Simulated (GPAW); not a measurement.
## Optical spectrum of TlBr, level by level

Aim: to see which settings the spectrum of TlBr depends on, and what each costs.

Calculated with GPAW 26.7.0; DFT, LDA, plane-wave PAW (GPAW data sets), scalar-relativistic, RPA, optical limit.

## (1) Set-up

It takes space group Pm-3m (No. 221, cubic). Conventional cell: a = 3.980 Å, b = 3.980 Å, c = 3.980 Å, α = 90.00°, β = 90.00°, γ = 90.00°. Nearest to Tl lie 8 Br at 3.45 Å. Nearest to Br lie 8 Tl at 3.45 Å. Farther neighbours and most contacts between anions are not listed.

As a file:

```
Tl Br
1.0
     3.98000    0.00000    0.00000
     0.00000    3.98000    0.00000
     0.00000    0.00000    3.98000
Tl Br
1 1
Direct
  0.00000 0.00000 0.00000
  0.50000 0.50000 0.50000
```

## (2) Bands for the response

The response needs many more empty bands than the density does.

This step: DFT, LDA, plane-wave PAW (GPAW data sets), scalar-relativistic, bands at fixed density (GPAW 26.7.0).

File nscf.py:

```python
from ase.dft.bandgap import bandgap
from gpaw import GPAW, FermiDirac

calc = GPAW('gs.gpw').fixed_density(kpts={'size': (8, 8, 8), 'gamma': True}, nbands=48, convergence={'bands': 42},
                                    occupations=FermiDirac(0.001), txt='nscf.txt')
print('gap (eV)', bandgap(calc, output=None)[0])
print('direct gap (eV)', bandgap(calc, direct=True, output=None)[0])
print('top band over the Fermi level (eV)', min(calc.get_eigenvalues(kpt=k)[41] for k in range(len(calc.get_ibz_k_points()))) - calc.get_fermi_level())
calc.write('full.gpw', mode='all')
```

Started as:

```
OMP_NUM_THREADS=1 python nscf.py
```

Numbers of over 12 decimals in the logs are rounded to 6 here.

Output:

```text
Diagonalizing LCAO Hamiltonian
Converting LCAO to pw mode
convergence criteria:
- Maximum integral of absolute [eigenst]ate change: 4e-08 eV^2 / valence electron
maximum number of iterations: 150

SCF iterations
|iter     |      energy | eigst |  dens |
|iter:   1||             | +3.64 |       |
|iter:   2||             | +2.28 |       |
|iter:   3||             | +1.33 |       |
[...]
|iter:  12||             | -6.29 |       |
|iter:  13||             | -6.95 |       |
|iter:  14||             | -7.45c|       |
SCF steps: 14
  __  _  _
 | _ |_)|_||  |
 |__||  | ||/\| - 26.7.0

Versions:
  Python: 3.12.14
  ASE:    3.29.0
  Numpy:  2.5.5
  Scipy:  1.18.1
  Libxc:  7.0.0

Input parameters:
  mode=PW(ecut=450.000000),
  convergence={'bands': 42},
  gpts=array([20, 20, 20]),
  kpts=MonkhorstPack(size=(8, 8, 8), gamma=True),
  maxiter=150,
  nbands=48,
  occupations=Occupations(name='fermi-dirac', width=0.001, fixmagmom=False),
  parallel={},
  xc=XC(name='LDA')

--- standard output ---
gap (eV) 1.627456
direct gap (eV) 1.627456
top band over the Fermi level (eV) 30.934932
```

Wall time 36 s (1 thread of Intel Xeon Platinum 8259CL at 2.50GHz (Skylake/Cascade Lake), shared host); peak memory 0.19 GiB.

Numbers from this step:

```
gap on the k-mesh      : 1.627 eV
direct gap on the mesh : 1.627 eV
```

## (3) Dielectric function, RPA

Local fields let the induced charge screen the field inside the cell, which as a rule lowers ε, most along directions where the density is uneven.

This step: DFT, LDA, plane-wave PAW (GPAW data sets), scalar-relativistic, RPA, optical limit (GPAW 26.7.0).

File df.py:

```python
from gpaw.response.df import DielectricFunction

df = DielectricFunction('full.gpw', frequencies={'type': 'nonlinear', 'domega0': 0.03, 'omega2': 8},
                        ecut=80,
                        eta=0.1,
                        nbands=42,
                        txt='df.txt')
for direction in ['x']:
    df.get_dielectric_function(xc='RPA', direction=direction, filename=f'df_{direction}.csv')
```

Started as:

```
OMP_NUM_THREADS=1 python df.py
```

Output:

```text
Using integrator: PointIntegrator
NonLinearFrequencyDescriptor(from 0.000 to 49.845 eV, 465 points)
Nonperiodic BCs:  [False False False]
Using integrator: PointIntegrator
NonLinearFrequencyDescriptor(from 0.000 to 49.845 eV, 465 points)
Nonperiodic BCs:  [False False False]

Calculating chi0 body with:
    Ground state adapter containing:
    Number of spins: 1
    Number of kpoints: 512
    Number of irreducible kpoints: 35
    Number of completely occupied states: 10
    Number of partially occupied states: 10

    Linear response parametrization:
    q_c: [0.0, 0.0, 0.0]
[...]
Calculating chi0 optical extensions with:
    Ground state adapter containing:
    Number of spins: 1
    Number of kpoints: 512
    Number of irreducible kpoints: 35
    Number of completely occupied states: 10
    Number of partially occupied states: 10

    Linear response parametrization:
    Number of frequency points: 465
    Planewave cutoff: 80.0
    Number of bands: 42
    Number of planewaves: 93
    Broadening (eta): 0.1
Integrating chi0 head and wings.

Symmetries of q_c:
    Direct symmetries (Uq -> q): 48
    Indirect symmetries (TUq -> q): 0
In total 48 allowed symmetries.

35 groups of equivalent kpoints. 93.1640625% reduction.

Integral kind: spectral function wings
```

Run time: 9.8 s. Hardware: 1 thread; peak memory 0.4 GiB.

Read-outs, printed or worked out from the files:

| Quantity | Value |
| --- | --- |
| electronic dielectric constant ε∞, mean over x, y and z (by symmetry where fewer were run) | 6.077 |
| main peak of Im epsilon, first axis | 4.696 eV |
| centre of weight of the strongest loss peak in the window | 17.30 eV |

The Im ε, E ∥ x has structure finer than the step of the table below, so its rows give means over 0.5 eV, whole bins alone (the curve runs from 0 to 19.9 eV). Peaks (eV: height): 2.94: 5.52, 4.24: 11.0, 4.70: 12.1, 9.48: 2.51.

Values under the direct gap are tails of Lorentzian lines. The Im ε, E ∥ x by photon energy; means over each step:

photon energy (eV), Im ε, E ∥ x and a bar:
```
      0.5        0.0 
      1.0        0.1 
      1.5        0.6 ##
      2.0        0.5 #
      2.5        1.8 #####
      3.0        4.0 ###########
      3.5        4.1 ############
      4.0        7.8 #######################
      4.5       10.4 ##############################
      5.0        8.2 ########################
      5.5        6.8 ####################
      6.0        4.3 ############
      6.5        3.7 ###########
      7.0        3.3 ##########
      7.5        2.1 ######
      8.0        1.2 ###
      8.5        2.1 ######
      9.0        2.1 ######
      9.5        2.2 ######
     10.0        1.8 #####
     10.5        1.2 ###
     11.0        1.0 ###
     11.5        1.2 ###
     12.0        1.1 ###
     12.5        0.9 ###
     13.0        1.1 ###
     13.5        1.3 ####
     14.0        1.1 ###
     14.5        1.1 ###
     15.0        0.9 ###
     15.5        1.1 ###
     16.0        1.1 ###
     16.5        1.1 ###
     17.0        0.5 #
     17.5        0.4 #
     18.0        0.4 #
     18.5        0.5 #
     19.0        0.4 #
     19.5        0.4 #
```

## (4) Broadening, 0.3 eV

The broadening is typed; it stands in for lifetimes and for the finite mesh, and it sets peak heights.

Edit df.py of step 3 so:

```diff
@@ -4,3 +4,3 @@
                         ecut=80,
-                        eta=0.1,
+                        eta=0.3,
                         nbands=42,
```

Started as:

```
OMP_NUM_THREADS=1 python df.py
```

Output:

```text
Using integrator: PointIntegrator
NonLinearFrequencyDescriptor(from 0.000 to 49.845 eV, 465 points)
Nonperiodic BCs:  [False False False]
Using integrator: PointIntegrator
NonLinearFrequencyDescriptor(from 0.000 to 49.845 eV, 465 points)
Nonperiodic BCs:  [False False False]

Calculating chi0 body with:
    Ground state adapter containing:
    Number of spins: 1
    Number of kpoints: 512
    Number of irreducible kpoints: 35
    Number of completely occupied states: 10
    Number of partially occupied states: 10

    Linear response parametrization:
    q_c: [0.0, 0.0, 0.0]
[...]
Calculating chi0 optical extensions with:
    Ground state adapter containing:
    Number of spins: 1
    Number of kpoints: 512
    Number of irreducible kpoints: 35
    Number of completely occupied states: 10
    Number of partially occupied states: 10

    Linear response parametrization:
    Number of frequency points: 465
    Planewave cutoff: 80.0
    Number of bands: 42
    Number of planewaves: 93
    Broadening (eta): 0.3
Integrating chi0 head and wings.

Symmetries of q_c:
    Direct symmetries (Uq -> q): 48
    Indirect symmetries (TUq -> q): 0
In total 48 allowed symmetries.

35 groups of equivalent kpoints. 93.1640625% reduction.

Integral kind: spectral function wings
```

The job ended after 9.4 s (1 thread; peak memory 0.4 GiB).

Read-outs, printed or worked out from the files:

* electronic dielectric constant ε∞, mean over x, y and z (by symmetry where fewer were run): 6.053
* main peak of Im epsilon, first axis: 4.636 eV

The Im ε has structure finer than the step of the table below, so its rows give means over 0.5 eV, whole bins alone (the curve runs from 0 to 19.9 eV). Peaks (eV: height): base run 2.94: 5.52, 4.24: 11.0, 4.70: 12.1, 9.48: 2.51; broadening, 0.3 eV 4.65: 8.83.

The runs together. Im ε against photon energy; means over each step:

```tsv
photon energy (eV)	base run	broadening, 0.3 eV
0.5	0.0335	0.0976
1.0	0.0931	0.254
1.5	0.626	0.645
2.0	0.476	0.980
2.5	1.82	2.06
3.0	3.96	3.57
3.5	4.12	4.42
4.0	7.82	6.87
4.5	10.4	8.64
5.0	8.25	7.72
5.5	6.75	6.17
6.0	4.31	4.49
6.5	3.71	3.77
7.0	3.34	3.19
7.5	2.09	2.23
8.0	1.17	1.66
8.5	2.08	1.99
9.0	2.13	2.08
9.5	2.18	2.02
10.0	1.84	1.78
10.5	1.23	1.36
11.0	1.05	1.15
11.5	1.20	1.18
12.0	1.06	1.10
12.5	0.930	1.01
13.0	1.05	1.08
13.5	1.32	1.22
14.0	1.10	1.11
14.5	1.07	1.05
15.0	0.933	0.992
15.5	1.09	1.04
16.0	1.12	1.06
16.5	1.11	0.974
17.0	0.525	0.623
17.5	0.414	0.477
18.0	0.408	0.455
18.5	0.459	0.461
19.0	0.397	0.427
19.5	0.420	0.419
```

ε∞ goes from 6.08 to 6.05 and the main peak goes from 4.70 to 4.64 eV, at about the same cost with the bands' step included (this step alone took 9.4 s, against 9.8 s).

## (5) Long-range kernel, α = 0.1 with scissors of 1.5 eV

A model kernel that shifts strength to the edge, as excitons do.

This step: DFT, LDA, plane-wave PAW (GPAW data sets), scalar-relativistic, linear-response TDDFT with the long-range kernel, α = 0.1, optical limit (GPAW 26.7.0).

File df.py:

```python
from gpaw.response.df import DielectricFunction

df = DielectricFunction('full.gpw', frequencies={'type': 'nonlinear', 'domega0': 0.03, 'omega2': 8},
                        ecut=80,
                        eta=0.1,
                        nbands=42,
                        eshift=1.5,
                        txt='df.txt')
for direction in ['x']:
    df.get_dielectric_function(xc='LR0.1', direction=direction, filename=f'df_{direction}.csv')
```

Started as:

```
OMP_NUM_THREADS=1 python df.py
```

Output:

```text
Using integrator: PointIntegrator
NonLinearFrequencyDescriptor(from 0.000 to 49.845 eV, 465 points)
Nonperiodic BCs:  [False False False]
Using integrator: PointIntegrator
NonLinearFrequencyDescriptor(from 0.000 to 49.845 eV, 465 points)
Nonperiodic BCs:  [False False False]

Calculating chi0 body with:
    Ground state adapter containing:
    Number of spins: 1
    Number of kpoints: 512
    Number of irreducible kpoints: 35
    Number of completely occupied states: 10
    Number of partially occupied states: 10

    Linear response parametrization:
    q_c: [0.0, 0.0, 0.0]
[...]
Calculating chi0 optical extensions with:
    Ground state adapter containing:
    Number of spins: 1
    Number of kpoints: 512
    Number of irreducible kpoints: 35
    Number of completely occupied states: 10
    Number of partially occupied states: 10

    Linear response parametrization:
    Number of frequency points: 465
    Planewave cutoff: 80.0
    Number of bands: 42
    Number of planewaves: 93
    Broadening (eta): 0.1
Integrating chi0 head and wings.

Symmetries of q_c:
    Direct symmetries (Uq -> q): 48
    Indirect symmetries (TUq -> q): 0
In total 48 allowed symmetries.

35 groups of equivalent kpoints. 93.1640625% reduction.

Integral kind: spectral function wings
```

The job ended after 9.8 s (1 thread; peak memory 0.4 GiB).

Read-outs, printed or worked out from the files:

| Item | Value |
| --- | --- |
| electronic dielectric constant ε∞, mean over x, y and z (by symmetry where fewer were run) | 5.036 |
| main peak of Im epsilon, first axis | 6.173 eV |

The Im ε has structure finer than the step of the table below, so its rows give means over 1 eV, whole bins alone (the curve runs from 0 to 19.9 eV). Peaks (eV: height): base run 2.9: 5.52, 4.2: 11.0, 4.7: 12.1, 9.5: 2.51; long-range kernel, α = 0.1 with scissors of 1.5 eV 4.4: 6.25, 4.8: 5.51, 5.7: 11.8, 6.2: 12.3, 11.0: 2.47.

The runs together. Im ε against photon energy; means over each step:

```tsv
photon energy (eV)	base run	long-range kernel, α = 0.1 with scissors of 1.5 eV
1	0.130	0.0245
2	0.933	0.0691
3	3.55	0.512
4	7.27	2.33
5	8.86	5.04
6	4.49	10.4
7	3.23	6.27
8	1.49	3.81
9	2.16	1.98
10	1.83	1.93
11	1.03	2.03
12	1.09	1.36
13	1.09	1.17
14	1.13	0.961
15	1.02	1.28
16	1.15	1.03
17	0.608	1.05
18	0.431	1.01
19	0.414	0.410
```

ε∞ goes from 6.08 to 5.04 and the main peak goes from 4.70 to 6.17 eV, at about the same cost with the bands' step included (this step alone took 9.8 s, against 9.8 s). Kernel and scissors change together here, so their effects are mixed.

## (6) Another setting tried

In this try the input is made faulty on purpose, to show what that does.

This step: DFT, LDA, plane-wave PAW (GPAW data sets), scalar-relativistic, RPA, optical limit (GPAW 26.7.0).

File df.py:

```python
from gpaw.response.df import DielectricFunction

df = DielectricFunction('full.gpw', frequencies={'type': 'nonlinear', 'domega0': 0.03, 'omega2': 8},
                        ecut=80,
                        eta=0.1,
                        nbands=11,
                        txt='df.txt')
for direction in ['x']:
    df.get_dielectric_function(xc='RPA', direction=direction, filename=f'df_{direction}.csv')
```

Started as:

```
OMP_NUM_THREADS=1 python df.py
```

Output:

```text
Using integrator: PointIntegrator
NonLinearFrequencyDescriptor(from 0.000 to 20.694 eV, 334 points)
Nonperiodic BCs:  [False False False]
Using integrator: PointIntegrator
NonLinearFrequencyDescriptor(from 0.000 to 20.694 eV, 334 points)
Nonperiodic BCs:  [False False False]

Calculating chi0 body with:
    Ground state adapter containing:
    Number of spins: 1
    Number of kpoints: 512
    Number of irreducible kpoints: 35
    Number of completely occupied states: 10
    Number of partially occupied states: 10

    Linear response parametrization:
    q_c: [0.0, 0.0, 0.0]
    Number of frequency points: 334
    Planewave cutoff: 80.0
    Number of bands: 11
    Number of planewaves: 93
    Broadening (eta): 0.1

Integrating chi0 body.

Symmetries of q_c:
    Direct symmetries (Uq -> q): 48
    Indirect symmetries (TUq -> q): 0
In total 48 allowed symmetries.

35 groups of equivalent kpoints. 93.1640625% reduction.

Integral kind: spectral function

Calculating chi0 optical extensions with:
    Ground state adapter containing:
    Number of spins: 1
    Number of kpoints: 512
    Number of irreducible kpoints: 35
    Number of completely occupied states: 10
    Number of partially occupied states: 10

    Linear response parametrization:
    Number of frequency points: 334
    Planewave cutoff: 80.0
    Number of bands: 11
    Number of planewaves: 93
    Broadening (eta): 0.1
Integrating chi0 head and wings.

Symmetries of q_c:
    Direct symmetries (Uq -> q): 48
    Indirect symmetries (TUq -> q): 0
In total 48 allowed symmetries.

35 groups of equivalent kpoints. 93.1640625% reduction.

Integral kind: spectral function wings
```

The job ended after 5.6 s (1 thread; peak memory 0.35 GiB).

The run finished. A setting was moved off its sound value on purpose, so it serves as a test and not as the result.

The fault put into the input: too few bands in the response.

The base run's input doesn't have this fault.

ε∞ goes from 6.08 to 4.41, the main peak hardly moves (4.696 to 4.692 eV) and another loss peak is now the strongest, at 9.63 eV against 17.3 eV before, at about the same cost with the bands' step included (this step alone took 5.6 s, against 9.8 s).

The Im ε has structure finer than the step of the table below, so its rows give means over 0.5 eV, whole bins alone (the curve runs from 0 to 19.9 eV). Peaks (eV: height): sound run 2.94: 5.52, 4.24: 11.0, 4.70: 12.1, 9.48: 2.51; this run 2.94: 5.56, 3.30: 5.03, 4.24: 11.6, 4.70: 11.8.

The runs together. The Im ε by photon energy; means over each step:

```tsv
photon energy (eV)	sound run	this run
0.5	0.0335	0.0303
1.0	0.0931	0.0863
1.5	0.626	0.610
2.0	0.476	0.459
2.5	1.82	1.80
3.0	3.96	3.99
3.5	4.12	4.16
4.0	7.82	7.92
4.5	10.4	10.2
5.0	8.25	6.21
5.5	6.75	2.69
6.0	4.31	1.02
6.5	3.71	0.611
7.0	3.34	0.323
7.5	2.09	0.204
8.0	1.17	0.353
8.5	2.08	0.782
9.0	2.13	0.599
9.5	2.18	0.146
10.0	1.84	0.0793
10.5	1.23	0.0617
11.0	1.05	0.0279
11.5	1.20	0.0361
12.0	1.06	0.0885
12.5	0.930	0.157
13.0	1.05	0.279
13.5	1.32	0.467
14.0	1.10	0.542
14.5	1.07	0.106
15.0	0.933	0.0903
15.5	1.09	0.0461
16.0	1.12	0.0201
16.5	1.11	0.0214
17.0	0.525	0.0294
17.5	0.414	0.0322
18.0	0.408	0.0121
18.5	0.459	0.00531
19.0	0.397	0.00514
19.5	0.420	0.00375
```

## (7) Bootstrap kernel with scissors of 1.5 eV

The bootstrap kernel takes its long-range strength from the dielectric function itself, with no typed parameter.

This step: DFT, LDA, plane-wave PAW (GPAW data sets), scalar-relativistic, linear-response TDDFT with the bootstrap kernel, optical limit (GPAW 26.7.0).

File df.py:

```python
from gpaw.response.df import DielectricFunction

df = DielectricFunction('full.gpw', frequencies={'type': 'nonlinear', 'domega0': 0.03, 'omega2': 8},
                        ecut=80,
                        eta=0.1,
                        nbands=42,
                        eshift=1.5,
                        txt='df.txt')
for direction in ['x']:
    df.get_dielectric_function(xc='Bootstrap', direction=direction, filename=f'df_{direction}.csv')
```

Started as:

```
OMP_NUM_THREADS=1 python df.py
```

Output:

```text
Using integrator: PointIntegrator
NonLinearFrequencyDescriptor(from 0.000 to 49.845 eV, 465 points)
Nonperiodic BCs:  [False False False]
Using integrator: PointIntegrator
NonLinearFrequencyDescriptor(from 0.000 to 49.845 eV, 465 points)
Nonperiodic BCs:  [False False False]

Calculating chi0 body with:
    Ground state adapter containing:
    Number of spins: 1
    Number of kpoints: 512
    Number of irreducible kpoints: 35
    Number of completely occupied states: 10
    Number of partially occupied states: 10

    Linear response parametrization:
    q_c: [0.0, 0.0, 0.0]
[...]
Calculating chi0 optical extensions with:
    Ground state adapter containing:
    Number of spins: 1
    Number of kpoints: 512
    Number of irreducible kpoints: 35
    Number of completely occupied states: 10
    Number of partially occupied states: 10

    Linear response parametrization:
    Number of frequency points: 465
    Planewave cutoff: 80.0
    Number of bands: 42
    Number of planewaves: 93
    Broadening (eta): 0.1
Integrating chi0 head and wings.

Symmetries of q_c:
    Direct symmetries (Uq -> q): 48
    Indirect symmetries (TUq -> q): 0
In total 48 allowed symmetries.

35 groups of equivalent kpoints. 93.1640625% reduction.

Integral kind: spectral function wings
```

The job ended after 9.7 s (1 thread; peak memory 0.4 GiB).

Read-outs, printed or worked out from the files:

- electronic dielectric constant ε∞, mean over x, y and z (by symmetry where fewer were run): 5.629
- main peak of Im epsilon, first axis: 5.511 eV

(Part 1 of 2 ends here.)

[Machine, clock and banner lines and Python warnings are left out of the logs.]

[Logs are printed without paths, hosts, clocks, repeated set-up lines and the standing remarks that a program may print on its own settings, such as how far it seeks lower states.]

[Hosts, paths, dates, database ids (printed as entryN), source tags and the programs' standing remarks are cut or masked in the printed files.]
